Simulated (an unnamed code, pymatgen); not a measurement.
**How much do settings move the PBE cell of LaB6?**

A determination of LaB6 (Kristallografiya 31 803 1986; from the Crystallography Open Database) has the symmetry Pm-3m by its coordinates and, in the standard setting, a = 4.1570 Å; the temperature isn't stated. No second independent entry passed a screen for date, conditions and known doubts. An edge of 4.157 Å at 300 K is reported in arxiv:2008.00057. The calculations give a static lattice, without the thermal and zero-point expansion that the measured cell holds, so a cell somewhat smaller than measured can be the better one. Before PBE is judged against this, how far do numerical settings move its result?

Calculated with the unnamed code; plane-wave DFT, scalar-relativistic, without spin-orbit coupling; levels PBE and LDA-D4, program as each step says.

Report form: the programs' logs are mostly left out.

### Step 1. The starting structure

It takes space group Pm-3m (No. 221, cubic). The conventional cell has a = 4.157 Å, b = 4.157 Å, c = 4.157 Å, α = 90.00°, β = 90.00°, γ = 90.00°. Nearest to La lie 24 B at 3.05 Å. Nearest to B lie 6 B at 1.65 to 2.51 Å and 4 La at 3.05 Å. Farther neighbours are not listed.

### Step 2. PBE, the base run

The work starts with PBE at the base settings of this series. The cutoff is 420 eV.

Contents of input.yaml:

```yaml
crystal:
  lattice:
    - [4.15706, 0.0, 0.0]
    - [0.0, 4.15706, 0.0]
    - [0.0, 0.0, 4.15706]
  atoms:
    - { symbol: La, position: [0.0, 0.0, 0.0] }
    - { symbol: B, position: [0.19853, 0.5, 0.5] }
    - { symbol: B, position: [0.5, 0.19853, 0.5] }
    - { symbol: B, position: [0.80147, 0.5, 0.5] }
    - { symbol: B, position: [0.5, 0.80147, 0.5] }
    - { symbol: B, position: [0.5, 0.5, 0.19853] }
    - { symbol: B, position: [0.5, 0.5, 0.80147] }
kpoints:
  mp_grid: { grid: [8, 8, 8] }
scf:
  occupations: { method: fermi_dirac, width: 0.05 }
hamiltonian:
  xc: pbe
  pseudopotentials: { kind: paw, paw: { folder: soft_1 } }
relax:
  f_tol: 0.01
  max_steps: 60
  cell: { stress_tol: 0.02 }
output:
  forces: true
  stress: true
  write_density: true
  write_potential: true
  elf: true
  volumetric_format: npy
```

Run with:

```console
$ dft run input.yaml --threads 4 --pin off --max-ram 10240MiB --backend cpu --events-out ev --progress --plain --runs-dir out
```

Run time: 6.7 s. Hardware: 4 threads of Intel Xeon Platinum 8375C at 2.90GHz (Ice Lake), shared host; peak memory 0.53 GiB.

Relaxation path:

| step | energy less that of the first step (eV) | largest force component (eV/Å) | pressure (GPa) | volume (Å³) |
| --- | --- | --- | --- | --- |
| 1 | 0.0000 | 0.3410 | -0.56 | 71.84 |
| 2 | -0.0040 | 0.1841 | -0.45 | 71.84 |
| 3 | -0.0059 | 0.0010 | 0.17 | 71.64 |
| 4 | -0.0058 | 0.0039 | -0.06 | 71.73 |
| 5 | -0.0059 | 0.0001 | 0.00 | 71.71 |
| 6* | -0.0057 | 0.0000 | 0.00 | 71.71 |

Relaxation steps marked * repeat the geometry before them on a plane-wave basis chosen anew for their cell, so energy and pressure can jump there.

Forces are held to the 48 operations that the run works with; a distortion that breaks them can't arise in this run.

| conventional cell, symmetrised | before | after | change |
| --- | --- | --- | --- |
| a (Å) | 4.157 | 4.154 | -0.1 % |
| b (Å) | 4.157 | 4.154 | -0.1 % |
| c (Å) | 4.157 | 4.154 | -0.1 % |
| volume (Å³/atom) | 10.26 | 10.24 | -0.2 % |

Final coordinates:

```
La B
1.0
     4.15450    0.00000    0.00000
     0.00000    4.15450    0.00000
     0.00000    0.00000    4.15450
La B
1 6
Direct
  0.00000 0.00000 0.00000
  0.19982 0.50000 0.50000
  0.50000 0.19982 0.50000
  0.80018 0.50000 0.50000
  0.50000 0.80018 0.50000
  0.50000 0.50000 0.19982
  0.50000 0.50000 0.80018
```

Conventional cell: a = 4.1545 Å (-0.06 %); volume 10.244 Å³ an atom.

PBE: volume error -0.2 %.

### Step 3. PBE, cutoff 300 eV

This run takes the base input with another plane-wave cutoff. Stress converges more slowly with the basis than energy does, so cells feel a low cutoff first.

Edit input.yaml of step 2 so:

```diff
@@ -27,5 +27,3 @@
   stress: true
-  write_density: true
-  write_potential: true
-  elf: true
-  volumetric_format: npy
+basis:
+  ecutwfc: 300
```

It took 3.9 s on 4 threads; peak memory 0.48 GiB; 13 s of CPU time.

Conventional cell: a = 4.1556 Å (-0.03 %); volume 10.252 Å³ an atom.

PBE, cutoff 300 eV: volume error -0.1 %, against -0.2 % for PBE; the edges move by 0.03 % at most.

### Step 4. PBE, cutoff 600 eV

Edit input.yaml of step 3 so:

```diff
@@ -28,2 +28,2 @@
 basis:
-  ecutwfc: 300
+  ecutwfc: 600
```

Wall time 6.5 s (4 threads); peak memory 0.59 GiB; 24 s of CPU time.

Conventional cell: a = 4.1544 Å (-0.06 %); volume 10.243 Å³ an atom.

PBE, cutoff 600 eV: volume error -0.2 %, against -0.2 % for PBE; the edges move by 0.00 % at most.

### Step 5. PBE, k-mesh 10×10×10

This run takes the base input with another k-mesh, to see whether the cell has converged in Brillouin-zone sampling.

Edit input.yaml of step 4 so:

```diff
@@ -14,3 +14,3 @@
 kpoints:
-  mp_grid: { grid: [8, 8, 8] }
+  mp_grid: { grid: [10, 10, 10] }
 scf:
@@ -27,3 +27 @@
   stress: true
-basis:
-  ecutwfc: 600
```

Wall time 7.1 s (4 threads); peak memory 0.55 GiB.

Conventional cell: a = 4.1548 Å (-0.05 %); volume 10.246 Å³ an atom.

PBE, k-mesh 10×10×10: volume error -0.2 %, against -0.2 % for PBE; the edges move by 0.01 % at most.

### Step 6. PBE, norm-conserving

Norm-conserving potentials replace PAW as a check on the core treatment; they need a much higher cutoff.

Edit input.yaml of step 5 so:

```diff
@@ -14,3 +14,3 @@
 kpoints:
-  mp_grid: { grid: [10, 10, 10] }
+  mp_grid: { grid: [8, 8, 8] }
 scf:
@@ -19,3 +19,3 @@
   xc: pbe
-  pseudopotentials: { kind: paw, paw: { folder: soft_1 } }
+  pseudopotentials: { kind: nc }
 relax:
```

Wall time 21 s (4 threads); peak memory 0.81 GiB.

Conventional cell: a = 4.1544 Å (-0.06 %); volume 10.243 Å³ an atom.

PBE, norm-conserving: volume error -0.2 %, against -0.2 % for PBE; the edges move by 0.00 % at most.

### Step 7. LDA-D4, varied settings

The next run changes the settings shown in the input.

Edit input.yaml of step 6 so:

```diff
@@ -17,8 +17,10 @@
   occupations: { method: fermi_dirac, width: 0.05 }
+  max_iter: 80
 hamiltonian:
-  xc: pbe
-  pseudopotentials: { kind: nc }
+  xc: lda
+  pseudopotentials: { kind: paw, paw: { folder: soft_1 }, xc_functional: pbe }
+  dispersion: d4
 relax:
   f_tol: 0.01
-  max_steps: 60
+  max_steps: 30
   cell: { stress_tol: 0.02 }
```

It took 6.2 s on 4 threads; peak memory 0.51 GiB; 22 s of CPU time.

The PAW files were generated with PBE; the program regenerates their frozen core and local potential for this functional.

The run finished. A setting was moved off its sound value on purpose, so it serves as a test and not as the result.

The fault put into the input: dispersion added to a functional that already overbinds.

Cell at the end: a = 4.064 Å, against 4.154 Å for PBE.

LDA already mimics and overshoots short-range attraction, so a dispersion term counts it twice. The cure is to pair dispersion with a GGA or meta-GGA that was fitted with it.

### Step 8. Side by side

| run | Δa (%) | ΔV (%) | largest atom shift from the start (Å) | wall time |
| --- | --- | --- | --- | --- |
| PBE | -0.06 | -0.2 | 0.005 | 6.7 s |
| PBE, cutoff 300 eV | -0.03 | -0.1 | 0.006 | 3.9 s |
| PBE, cutoff 600 eV | -0.06 | -0.2 | 0.005 | 6.5 s |
| PBE, k-mesh 10×10×10 | -0.05 | -0.2 | 0.005 | 7.1 s |
| PBE, norm-conserving | -0.06 | -0.2 | 0.006 | 21 s |

Shifts are changes of fractional coordinates times the final cell. The unnamed code times are on 4 threads of Intel Xeon Platinum 8375C at 2.90GHz (Ice Lake), shared host.

### Step 9. Summary of results

```json
{
 "measured volume": "10.262 Å³ an atom",
 "PBE, base settings": "10.244 Å³ an atom (-0.2 %)",
 "range over the runs of the table": "-0.2 to -0.1 %"
}
```

**Reading.** Among the runs of the table, settings move the PBE volume by 0.1 points at most (PBE, cutoff 300 eV) and single edges by 0.03 %, against a volume error of -0.2 % in the base run. A denser mesh and a higher cutoff move no edge by more than 0.01 %. Thermal and zero-point motion add to the measured volume, from a few tenths of a percent in stiff or open networks to a few percent in soft salts, soft metals and crystals of the lightest elements. A static lattice lacks it, so the fair target lies below the measured volume, by an amount that wasn't calculated. The series held 15 more runs that this account leaves out, of which 4 used unsound settings on purpose. Their results may lie outside the ranges given here.

[Logs are printed without paths, hosts, clocks, repeated set-up lines and the standing remarks that a program may print on its own settings, such as how far it seeks lower states.]

[Hosts, paths, dates, database ids (printed as entryN), source tags and the programs' standing remarks are cut or masked in the printed files.]

[Quantum ESPRESSO's closing line is left out.]
